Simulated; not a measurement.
## Polymorphs of CdSe told apart by optics

Method, alike for all: unnamed code, PBE, independent particles, without spin-orbit coupling, line width 0.1 eV (Gaussian).

Structure 1:

Symmetry: F-43m, No. 216, cubic system. Conventional cell: a = 6.141 Å, b = 6.141 Å, c = 6.141 Å, α = 90.00°, β = 90.00°, γ = 90.00°. Cd on site a has 4 Se at 2.66 Å as nearest neighbours. Around Se on site d lie 4 Cd at 2.66 Å.

Structure 2:

The structure is hexagonal, space group P6_3mc (No. 186). The conventional cell has a = 4.300 Å, b = 4.300 Å, c = 7.020 Å, α = 90.00°, β = 90.00°, γ = 120.00°. Cd on site b has 4 Se at 2.61 to 2.70 Å as nearest neighbours. Se on site b is surrounded by 4 Cd at 2.61 to 2.70 Å.

Spectrum A:

| E (eV) | Im ε |
| --- | --- |
| 0.00 | 0.00 |
| 0.25 | 0.00 |
| 0.50 | 0.00 |
| 0.75 | 0.65 |
| 1.00 | 1.45 |
| 1.25 | 1.66 |
| 1.50 | 1.76 |
| 1.75 | 1.85 |
| 2.00 | 1.94 |
| 2.25 | 2.07 |
| 2.50 | 2.29 |
| 2.75 | 2.99 |
| 3.00 | 4.80 |
| 3.25 | 4.67 |
| 3.50 | 4.95 |
| 3.75 | 6.63 |
| 4.00 | 8.24 |
| 4.25 | 7.66 |
| 4.50 | 8.26 |
| 4.75 | 7.57 |
| 5.00 | 8.38 |
| 5.25 | 7.39 |
| 5.50 | 4.47 |
| 5.75 | 5.72 |
| 6.00 | 8.65 |
| 6.25 | 11.00 |
| 6.50 | 6.84 |
| 6.75 | 7.34 |
| 7.00 | 6.89 |
| 7.25 | 6.54 |
| 7.50 | 6.49 |
| 7.75 | 5.34 |
| 8.00 | 3.14 |
| 8.25 | 2.76 |
| 8.50 | 2.88 |
| 8.75 | 2.60 |
| 9.00 | 2.36 |
| 9.25 | 2.01 |
| 9.50 | 1.75 |
| 9.75 | 1.45 |
| 10.00 | 1.34 |

Spectrum B:

(E (eV), Im ε): (0.00, 0.00), (0.25, 0.00), (0.50, 0.18), (0.75, 1.45), (1.00, 1.79), (1.25, 1.94), (1.50, 2.08), (1.75, 2.23), (2.00, 2.41), (2.25, 2.67), (2.50, 3.07), (2.75, 3.80), (3.00, 5.97), (3.25, 7.34), (3.50, 6.41), (3.75, 5.74), (4.00, 5.28), (4.25, 5.04), (4.50, 5.06), (4.75, 5.58), (5.00, 9.66), (5.25, 10.95), (5.50, 9.21), (5.75, 7.27), (6.00, 5.57), (6.25, 5.04), (6.50, 6.54), (6.75, 7.77), (7.00, 7.12), (7.25, 7.40), (7.50, 5.98), (7.75, 4.75), (8.00, 3.38), (8.25, 2.59), (8.50, 2.26), (8.75, 2.03), (9.00, 1.63), (9.25, 1.50), (9.50, 1.41), (9.75, 1.55), (10.00, 1.40)

Task: Which spectrum belongs to which structure?

Result: B is structure 1 (F-43m, 28.9 Å³ an atom): least direct gap 0.55 eV, ε∞ = 8.30 along the first axis, strongest peak along the first axis at 5.14 eV. A is structure 2 (P6_3mc, 28.1 Å³ an atom): least direct gap 0.70 eV, ε∞ = 7.85 along the first axis, strongest peak along the first axis at 6.23 eV.

Measured cost of this study's runs, whether or not they are used above (PBE, CdSe, cutoff 420 eV), on shared hosts:

| run | atoms | k-mesh | dense mesh | hardware | wall time |
| --- | --- | --- | --- | --- | --- |
| SCF and bands | 2 | 7×7×7 | – | 4 threads of Intel Xeon at 2.50GHz (Skylake/Cascade Lake) | 5.2 s |
| SCF and optical response | 2 | 7×7×7 | 6×6×6 | 4 threads of Intel Xeon at 2.50GHz (Skylake/Cascade Lake) | 21 s |
| SCF and bands | 4 | 7×7×4 | – | 4 threads of Arm Neoverse V2 | 5.3 s |
| SCF and optical response | 4 | 7×7×4 | 6×6×3 | 4 threads of Arm Neoverse V2 | 47 s |
